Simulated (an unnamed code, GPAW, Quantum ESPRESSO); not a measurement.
# Bilayer GaSe: surface electronic structure, part 6 of 7

How far below the vacuum do the levels of bilayer GaSe lie, and where along the normal do they sit?

What experiments report for this system:
- Band energy, valence band maximum against Fermi level, 3 tetralayers: -1.3 eV (ARPES, 60 eV photons; MBE grown on bilayer graphene; 300 K; relative to Fermi level, so depends on doping and band alignment with the graphene substrate). “Tunable Quasiparticle Band Gap in Few Layer GaSe/graphene Van der Waals Heterostructures”, 2017, arxiv:1707.01288.

unnamed code, Quantum ESPRESSO 7.5 and GPAW 26.7.0; DFT, LDA, plane-wave PAW, default files, scalar-relativistic (the session's first sound run).

So far. Step 5 (With spin–orbit coupling): The path shows an indirect gap of 1.48 eV (valence top between K and Γ, conduction bottom at M). The least direct gap is 1.68 eV. Step 7 (Quantum ESPRESSO: planar potential): The two faces' values are one reading in the middle of a slightly sloping vacuum; the faces differ by about 0.11 eV.

## (9) Quantum ESPRESSO: bands

Level of this step: DFT, LDA, plane waves, ultrasoft GBRV pseudopotentials, scalar-relativistic (Quantum ESPRESSO).

The bands are solved at chosen points on the fixed potential, and their plane-wave coefficients give each state's share by layer.

bands.in reads:

```
&control
  calculation = 'bands'
  prefix = 'pes'
  outdir = './tmp'
  pseudo_dir = './pp'
  verbosity = 'high'
/
&system
  ibrav = 0
  nat = 8
  ntyp = 2
  ecutwfc = 40.0
  ecutrho = 200.0
  occupations = 'smearing'
  nbnd = 61
  smearing = 'fd'
  degauss = 0.00147
/
&electrons
  conv_thr = 4.8e-08
  mixing_beta = 0.3
  electron_maxstep = 120
  mixing_mode = 'local-TF'
  diago_full_acc = .true.
/
ATOMIC_SPECIES
Se 78.9710 se_lda_v1.uspp.F.UPF
Ga 69.7230 ga_lda_v1.4.uspp.F.UPF
CELL_PARAMETERS angstrom
 3.670859793 0.000000000 -0.000000000
 -1.835429896 3.179057834 0.000000000
 -0.000000000 0.000000000 28.449569790
ATOMIC_POSITIONS crystal
Se 0.666666667 0.333333333 0.714864849
Ga 0.333333333 0.666666667 0.673810487
Ga 0.333333333 0.666666667 0.590112289
Se 0.666666667 0.333333333 0.549151051
Se 0.000000000 0.000000000 0.450923997
Ga 0.666666667 0.333333333 0.409837866
Ga 0.666666667 0.333333333 0.326138765
Se 0.000000000 0.000000000 0.285088634
K_POINTS crystal
48
 0.33333333 0.33333333 0.00000000 1
 0.31666667 0.31666667 0.00000000 1
 0.30000000 0.30000000 0.00000000 1
 0.28333333 0.28333333 0.00000000 1
 0.26666667 0.26666667 0.00000000 1
 0.25000000 0.25000000 0.00000000 1
 ! [... 40 more points ...]
 0.36666667 0.26666667 0.00000000 1
 0.35000000 0.30000000 0.00000000 1
```

On the command line:

```
$ OMP_NUM_THREADS=1 mpirun -n 4 pw.x -nk 4 -in bands.in > bands.out
```

The program printed:

```text
[banner, memory and clock lines left out]
Program PWSCF v.7.5 starts

          URL

     Atomic positions and unit cell read from directory:
     ./tmp/pes.save/

     Message from routine setup:
     using ibrav=0 with symmetry is DISCOURAGED, use correct ibrav instead

     G-vector sticks info

     bravais-lattice index     =            0
     lattice parameter (alat)  =       6.9369  a.u.
     unit-cell volume          =    2240.4669 (a.u.)^3
     number of atoms/cell      =            8
     number of atomic types    =            2
     number of electrons       =       100.00
     number of Kohn-Sham states=           61
     kinetic-energy cutoff     =      40.0000  Ry
     charge density cutoff     =     200.0000  Ry
     Exchange-correlation=  SLA  PZ   NOGX NOGC
                           (   1   1   0   0   0   0   0)

     celldm(1)=   6.936920  celldm(2)=   0.000000  celldm(3)=   0.000000
     celldm(4)=   0.000000  celldm(5)=   0.000000  celldm(6)=   0.000000

     crystal axes: (cart. coord. in units of alat)
               a(1) = (   1.000000   0.000000  -0.000000 )
               a(2) = (  -0.500000   0.866025   0.000000 )
               a(3) = (  -0.000000   0.000000   7.750111 )

     reciprocal axes: (cart. coord. in units 2 pi/alat)
               b(1) = (  1.000000  0.577350  0.000000 )
               b(2) = ( -0.000000  1.154701 -0.000000 )
               b(3) = (  0.000000  0.000000  0.129030 )

     PseudoPot. # 1 for Se read from file:
     ./pp/se_lda_v1.uspp.F.UPF
     Pseudo is Ultrasoft + core correction, Zval =  6.0
     Generated by new atomic code, or converted to UPF format
     Using radial grid of  877 points,  6 beta functions with:
                l(1) =   0
                l(2) =   0
                l(3) =   1
                l(4) =   1
                l(5) =   2
                l(6) =   2
     Q(r) pseudized with  8 coefficients,  rinner =    1.300   1.300   1.300
                                                       1.300   1.300

     PseudoPot. # 2 for Ga read from file:
     ./pp/ga_lda_v1.4.uspp.F.UPF
     Pseudo is Ultrasoft + core correction, Zval = 19.0
     Generated by new atomic code, or converted to UPF format
     Using radial grid of  871 points,  6 beta functions with:
                l(1) =   0
                l(2) =   0
                l(3) =   1
                l(4) =   1
                l(5) =   2
                l(6) =   2
     Q(r) pseudized with  8 coefficients,  rinner =    1.250   1.250   1.250
                                                       1.250   1.250

     atomic species   valence    mass     pseudopotential
     Se                6.00    78.97100     Se( 1.00)
     Ga               19.00    69.72300     Ga( 1.00)

      6 Sym. Ops. (no inversion) found

                                    s                        frac. trans.

      isym =  1     identity

 cryst.   s( 1) = (     1          0          0      )
                  (     0          1          0      )
                  (     0          0          1      )

 cart.    s( 1) = (  1.0000000  0.0000000  0.0000000 )
                  (  0.0000000  1.0000000  0.0000000 )
                  (  0.0000000  0.0000000  1.0000000 )

      isym =  2     120 deg rotation - cryst. axis [0,0,1]

 cryst.   s( 2) = (     0          1          0      )
                  (    -1         -1          0      )
                  (     0          0          1      )

 cart.    s( 2) = ( -0.5000000 -0.8660254  0.0000000 )
                  (  0.8660254 -0.5000000  0.0000000 )
                  (  0.0000000  0.0000000  1.0000000 )

      isym =  3     120 deg rotation - cryst. axis [0,0,-1]

 cryst.   s( 3) = (    -1         -1          0      )
                  (     1          0          0      )
                  (     0          0          1      )

 cart.    s( 3) = ( -0.5000000  0.8660254  0.0000000 )
                  ( -0.8660254 -0.5000000  0.0000000 )
                  (  0.0000000  0.0000000  1.0000000 )

      isym =  4     inv. 180 deg rotation - cart. axis [1,0,0]

 cryst.   s( 4) = (    -1          0          0      )
                  (     1          1          0      )
                  (     0          0          1      )

 cart.    s( 4) = ( -1.0000000  0.0000000  0.0000000 )
                  (  0.0000000  1.0000000  0.0000000 )
                  (  0.0000000  0.0000000  1.0000000 )

      isym =  5     inv. 180 deg rotation - cryst. axis [0,1,0]

 cryst.   s( 5) = (     1          1          0      )
                  (     0         -1          0      )
                  (     0          0          1      )

 cart.    s( 5) = (  0.5000000  0.8660254  0.0000000 )
                  (  0.8660254 -0.5000000  0.0000000 )
                  (  0.0000000  0.0000000  1.0000000 )

      isym =  6     inv. 180 deg rotation - cryst. axis [1,1,0]

 cryst.   s( 6) = (     0         -1          0      )
                  (    -1          0          0      )
                  (     0          0          1      )

 cart.    s( 6) = (  0.5000000 -0.8660254  0.0000000 )
                  ( -0.8660254 -0.5000000  0.0000000 )
                  (  0.0000000  0.0000000  1.0000000 )

   Cartesian axes

     site n.     atom                  positions (alat units)
         1        Se     tau(   1) = (   0.5000000   0.2886751   5.5402817  )
         2        Ga     tau(   2) = (  -0.0000000   0.5773503   5.2221059  )
         3        Ga     tau(   3) = (  -0.0000000   0.5773503   4.5734356  )
         4        Se     tau(   4) = (   0.5000000   0.2886751   4.2559814  )
         5        Se     tau(   5) = (   0.0000000   0.0000000   3.4947109  )
         6        Ga     tau(   6) = (   0.5000000   0.2886751   3.1762888  )
         7        Ga     tau(   7) = (   0.5000000   0.2886751   2.5276115  )
         8        Se     tau(   8) = (   0.0000000   0.0000000   2.2094685  )

   Crystallographic axes

     site n.     atom                  positions (cryst. coord.)
         1        Se     tau(   1) = (  0.6666667  0.3333333  0.7148648  )
         2        Ga     tau(   2) = (  0.3333333  0.6666667  0.6738105  )
         3        Ga     tau(   3) = (  0.3333333  0.6666667  0.5901123  )
         4        Se     tau(   4) = (  0.6666667  0.3333333  0.5491511  )
         5        Se     tau(   5) = (  0.0000000  0.0000000  0.4509240  )
         6        Ga     tau(   6) = (  0.6666667  0.3333333  0.4098379  )
         7        Ga     tau(   7) = (  0.6666667  0.3333333  0.3261388  )
         8        Se     tau(   8) = (  0.0000000  0.0000000  0.2850886  )

     number of k points=    48  Fermi-Dirac smearing, width (Ry)=  0.0015
                       cart. coord. in units 2pi/alat
[...]
k(   13) = (   0.1333333   0.2309401   0.0000000), wk =   0.0416667
        k(   14) = (   0.1166667   0.2020726   0.0000000), wk =   0.0416667
        k(   15) = (   0.1000000   0.1732051   0.0000000), wk =   0.0416667
        k(   16) = (   0.0833333   0.1443376   0.0000000), wk =   0.0416667
[...]
cryst. coord.
[...]
k(   41) = (   0.4666667   0.0666667   0.0000000), wk =   0.0416667
        k(   42) = (   0.4500000   0.1000000   0.0000000), wk =   0.0416667
        k(   43) = (   0.4333333   0.1333333   0.0000000), wk =   0.0416667
        k(   44) = (   0.4166667   0.1666667   0.0000000), wk =   0.0416667
        k(   45) = (   0.4000000   0.2000000   0.0000000), wk =   0.0416667
        k(   46) = (   0.3833333   0.2333333   0.0000000), wk =   0.0416667
        k(   47) = (   0.3666667   0.2666667   0.0000000), wk =   0.0416667
        k(   48) = (   0.3500000   0.3000000   0.0000000), wk =   0.0416667

     Dense  grid:   106959 G-vectors     FFT dimensions: (  32,  32, 243)

     Smooth grid:    76249 G-vectors     FFT dimensions: (  27,  27, 225)

     The potential is recalculated from file :
     ./tmp/pes.save/charge-density

     negative rho (up, down):  6.445E-04 0.000E+00
     Starting wfcs are   64 randomized atomic wfcs

     Band Structure Calculation
     Davidson diagonalization with overlap

     Computing kpt #:     1  of    12 on this pool

     Computing kpt #:     2  of    12 on this pool

     Computing kpt #:     3  of    12 on this pool

     Computing kpt #:     4  of    12 on this pool

     Computing kpt #:     5  of    12 on this pool

     Computing kpt #:     6  of    12 on this pool

     Computing kpt #:     7  of    12 on this pool

     Computing kpt #:     8  of    12 on this pool

     Computing kpt #:     9  of    12 on this pool

     Computing kpt #:    10  of    12 on this pool

     Computing kpt #:    11  of    12 on this pool

     Computing kpt #:    12  of    12 on this pool

     ethr =  4.80E-11,  avg # of iterations = 88.2

     End of band structure calculation

          k = 0.3333 0.5774 0.0000 (  9609 PWs)   bands (ev):

   -92.5422 -92.5422 -92.5299 -92.5299 -92.5095 -92.4862 -92.4862 -92.4847
   -92.4718 -92.4718 -92.4527 -92.4269 -13.7607 -13.7063 -13.6693 -13.6143
   -13.6063 -13.5497 -13.5120 -13.4553 -13.4153 -13.3794 -13.3587 -13.3563
   -13.3234 -13.2990 -13.2721 -13.2700 -13.2152 -13.2130 -13.1090 -13.0519
   -11.0090 -10.9612 -10.8799 -10.8266  -6.0441  -5.9908  -5.0478  -4.9906
    -3.3789  -3.3626  -2.9233  -2.9209  -1.5871  -1.4251  -0.9550  -0.8276
    -0.6812  -0.4304   3.1215   3.3222   4.3791   4.4050   5.4437   5.6948
     6.2472   6.6131   8.0008   8.0632   9.0034

          k = 0.3167 0.5485 0.0000 (  9583 PWs)   bands (ev):

   -92.5422 -92.5421 -92.5299 -92.5299 -92.5095 -92.4862 -92.4862 -92.4847
   -92.4718 -92.4717 -92.4527 -92.4269 -13.7605 -13.7061 -13.6690 -13.6140
   -13.6063 -13.5497 -13.5116 -13.4549 -13.4158 -13.3790 -13.3592 -13.3563
   -13.3230 -13.2990 -13.2746 -13.2675 -13.2176 -13.2105 -13.1092 -13.0521
   -11.0249 -10.9667 -10.8884 -10.8349  -6.0427  -5.9889  -5.0467  -4.9893
    -3.3595  -3.3204  -2.9006  -2.8753  -1.6842  -1.3945  -0.9707  -0.7709
    -0.6892  -0.4205   3.1419   3.3500   4.3697   4.4017   5.4286   5.6997
     6.2689   6.6286   7.9194   8.0091   8.9652

          k = 0.3000 0.5196 0.0000 (  9585 PWs)   bands (ev):

   -92.5422 -92.5421 -92.5299 -92.5299 -92.5095 -92.4862 -92.4862 -92.4847
   -92.4718 -92.4717 -92.4527 -92.4269 -13.7599 -13.7054 -13.6678 -13.6129
[...]
6.3330   6.6685   7.7538   7.8711   8.8232

          k = 0.2833 0.4907 0.0000 (  9597 PWs)   bands (ev):

[...]
6.4278   6.7241   7.5563   7.7026   8.6127

          k = 0.2667 0.4619 0.0000 (  9619 PWs)   bands (ev):

[...]
6.5359   6.7857   7.3562   7.5270   8.3325

          k = 0.2500 0.4330 0.0000 (  9619 PWs)   bands (ev):

[...]
6.6388   6.8418   7.1695   7.3538   8.0163

          k = 0.2333 0.4041 0.0000 (  9613 PWs)   bands (ev):

[...]
6.7204   6.8839   7.0016   7.1905   7.7044

          k = 0.2167 0.3753 0.0000 (  9611 PWs)   bands (ev):

[...]
6.7740   6.8529   6.9123   7.0449   7.4110

          k = 0.2000 0.3464 0.0000 (  9633 PWs)   bands (ev):

[...]
6.7226   6.8035   6.8922   6.9647   7.1496

          k = 0.1833 0.3175 0.0000 (  9605 PWs)   bands (ev):

[...]
6.6121   6.7889   6.7934   6.9252   7.0203

          k = 0.1667 0.2887 0.0000 (  9569 PWs)   bands (ev):

[...]
6.5240   6.6474   6.7078   6.8880   7.0292

          k = 0.1500 0.2598 0.0000 (  9569 PWs)   bands (ev):

[...]
6.4601   6.5015   6.6418   6.8235   7.0660

          k = 0.1333 0.2309 0.0000 (  9555 PWs)   bands (ev):

[...]
6.3979   6.4240   6.5886   6.7253   7.1513

          k = 0.1167 0.2021 0.0000 (  9541 PWs)   bands (ev):

[...]
6.3565   6.3897   6.5255   6.6335   7.0281

          k = 0.1000 0.1732 0.0000 (  9521 PWs)   bands (ev):

[...]
6.3180   6.3766   6.4437   6.5407   6.8902

          k = 0.0833 0.1443 0.0000 (  9517 PWs)   bands (ev):

[...]
6.1892   6.3081   6.4116   6.5029   6.8099

[...]
k = 0.4667 0.3464 0.0000 (  9563 PWs)   bands (ev):

[...]
5.5247   5.6391   6.1278   6.3034   8.1997

          k = 0.4500 0.3753 0.0000 (  9569 PWs)   bands (ev):

[...]
5.5276   5.7482   6.1281   6.2371   7.8976

          k = 0.4333 0.4041 0.0000 (  9595 PWs)   bands (ev):

[...]
5.7376   5.9710   6.2166   6.3189   7.6205

          k = 0.4167 0.4330 0.0000 (  9617 PWs)   bands (ev):

[...]
6.0620   6.2755   6.4395   6.5109   7.4779

          k = 0.4000 0.4619 0.0000 (  9591 PWs)   bands (ev):

[...]
6.3407   6.5475   6.7122   6.8710   7.5995

          k = 0.3833 0.4907 0.0000 (  9589 PWs)   bands (ev):

[...]
6.3526   6.7082   7.1239   7.3041   7.9741

          k = 0.3667 0.5196 0.0000 (  9577 PWs)   bands (ev):

[...]
-0.6404  -0.4063   3.2013   3.4290   4.2808   4.4025   5.4218   5.7056
     6.3067   6.6826   7.5633   7.7157   8.4720

          k = 0.3500 0.5485 0.0000 (  9589 PWs)   bands (ev):

   -92.5422 -92.5421 -92.5299 -92.5299 -92.5095 -92.4862 -92.4862 -92.4847
   -92.4718 -92.4717 -92.4527 -92.4269 -13.7606 -13.7062 -13.6690 -13.6140
   -13.6063 -13.5497 -13.5116 -13.4549 -13.4159 -13.3789 -13.3593 -13.3562
   -13.3229 -13.2989 -13.2747 -13.2674 -13.2178 -13.2104 -13.1091 -13.0520
   -11.0225 -10.9661 -10.8873 -10.8339  -6.0454  -5.9920  -5.0512  -4.9929
    -3.3620  -3.3162  -2.9005  -2.8698  -1.6625  -1.4087  -0.9604  -0.7947
    -0.6811  -0.4226   3.1415   3.3507   4.3515   4.4103   5.4366   5.6977
     6.2652   6.6315   7.8823   7.9918   8.9336

     XML data file, pseudopotentials, collected wavefunctions

```

A(k,E), total over k along the path and E. Zero: valence-band maximum.

Values in eV⁻¹, 12 rows by 16 columns, each cell a mean:
```
2.2 1.3 1.1 1.6 2.6 3.3 4.9 4.3 4.4 4.2 4.3 3.1 2.8 3.9 2.7 2.3
1.5 2.0 2.7 3.3 4.1 3.2 0.6 1.6 1.7 0.5 0.5 1.8 2.3 1.7 1.1 1.4
1.6 2.4 2.2 1.5 1.0 2.0 2.7 2.4 2.4 3.1 2.4 1.6 1.4 2.4 3.0 1.7
1.5 0.5 0.1 0.1 0.1 0.2 1.0 0.6 0.1 0.4 1.4 2.2 2.4 1.4 0.6 1.5
0.1 0.1 0.1 0.1 0.2 0.5 0.5 0.5 0.4 0.1 0.1 0.1 0.1 0.1 0.1 0.1
0.1 0.1 0.6 1.7 1.8 2.5 5.0 3.6 2.0 1.8 0.9 0.2 0.1 0.1 0.1 0.1
1.6 2.4 2.1 0.9 3.4 5.4 4.1 5.2 4.2 3.5 3.1 2.7 2.1 1.9 1.9 1.5
3.5 1.8 2.2 4.2 3.1 1.3 0.2 0.4 2.8 1.8 3.1 4.7 5.3 4.6 2.9 3.5
1.0 3.4 3.9 2.2 1.4 1.0 0.9 1.0 1.1 2.2 1.5 1.2 1.7 2.5 3.0 1.0
3.4 2.0 1.0 1.7 1.7 1.0 0.9 1.0 1.3 2.0 1.2 1.0 0.5 0.5 1.8 3.4
0.3 0.5 1.7 0.9 0.1 0.1 0.1 0.1 0.1 0.4 1.7 0.5 0.1 0.1 0.2 0.3
1.8 1.8 1.6 1.8 1.7 1.5 1.2 1.3 1.7 1.8 1.7 1.7 1.8 1.8 1.8 1.8
```
Columns: k along the path (Å⁻¹) from 0 to 2.70; rows upwards: E (eV) from -7.04 to 5.00.

Peaks of A(k,E) at the labelled points: for each region the eleven nearest the zero at most, each over 6 % of that point's highest, and the highest may be left out; weight and spread sum the levels within three half widths or 0.3 eV, so near peaks share levels. Peaks of the spectral function, the first 40 of 96 rows:

```tsv
point	weight on	E (eV)	A (1/eV)	weight near the peak	rms spread of levels (eV)
K	total	-4.3	8.255	2	0.001
K	total	-2.96	4.983	2	0.081
K	total	-2.8	5.059	2	0.081
K	total	-2.32	5.807	3	0.112
K	total	-2.2	6.308	3	0.112
K	total	-2.06	5.707	4	0.195
K	total	-1.8	4.626	2	0.125
K	total	1.76	4.545	2	0.1
K	total	1.94	4.599	2	0.1
K	total	3.02	7.843	2	0.013
K	total	4.08	4.426	2	0.126
K	top	-4.76	1.237	0.289	0.002
K	top	-4.3	2.878	0.711	0
K	top	-2.96	0.936	0.219	0.021
K	top	-2.32	2.846	1.047	0.064
K	top	-2.22	2.665	1.047	0.064
K	top	-1.8	1.033	0.229	0.026
K	top	1.94	1.968	0.523	0.049
K	top	3.02	1.849	0.467	0.006
K	top	4.08	0.63	0.561	0.099
K	top	4.32	1.868	0.561	0.099
K	top	4.88	0.453	0.083	0
K	middle	-4.3	2.584	0.614	0.001
K	middle	-2.96	2.118	0.797	0.08
K	middle	-2.8	1.807	0.797	0.08
K	middle	-2.2	1.506	0.705	0.102
K	middle	-2.06	1.861	1.087	0.183
K	middle	-1.8	1.711	0.741	0.125
K	middle	1.76	1.052	0.428	0.1
K	middle	1.94	0.911	0.428	0.1
K	middle	3.02	2.278	0.582	0.013
K	middle	4.08	0.961	0.424	0.126
K	middle	4.32	0.95	0.424	0.126
Γ	total	-4.54	4.029	1	0
Γ	total	-3.64	4.042	1	0
Γ	total	-1.14	14.21	7	0.112
Γ	total	-0.9	17.2	9	0.133
Γ	total	-0.08	4.318	1	0
Γ	total	1.62	4.109	1	0
Γ	total	2.3	4.383	1	0
```

Levels are drawn here with a half width of 0.08 eV, so heights of A(k,E) don't compare between steps with other widths.

(Part 6 of 7 ends here.)

[Logs are printed without paths, hosts, clocks, repeated set-up lines and the standing remarks that a program may print on its own settings, such as how far it seeks lower states.]

[Hosts, paths, dates, database ids (printed as entryN), source tags and the programs' standing remarks are cut or masked in the printed files.]

[Maps of the electrostatic potential energy from the unnamed code leave out the sawtooth potential of an applied field or a dipole correction, so their vacuum need not be flat; work functions include it.]
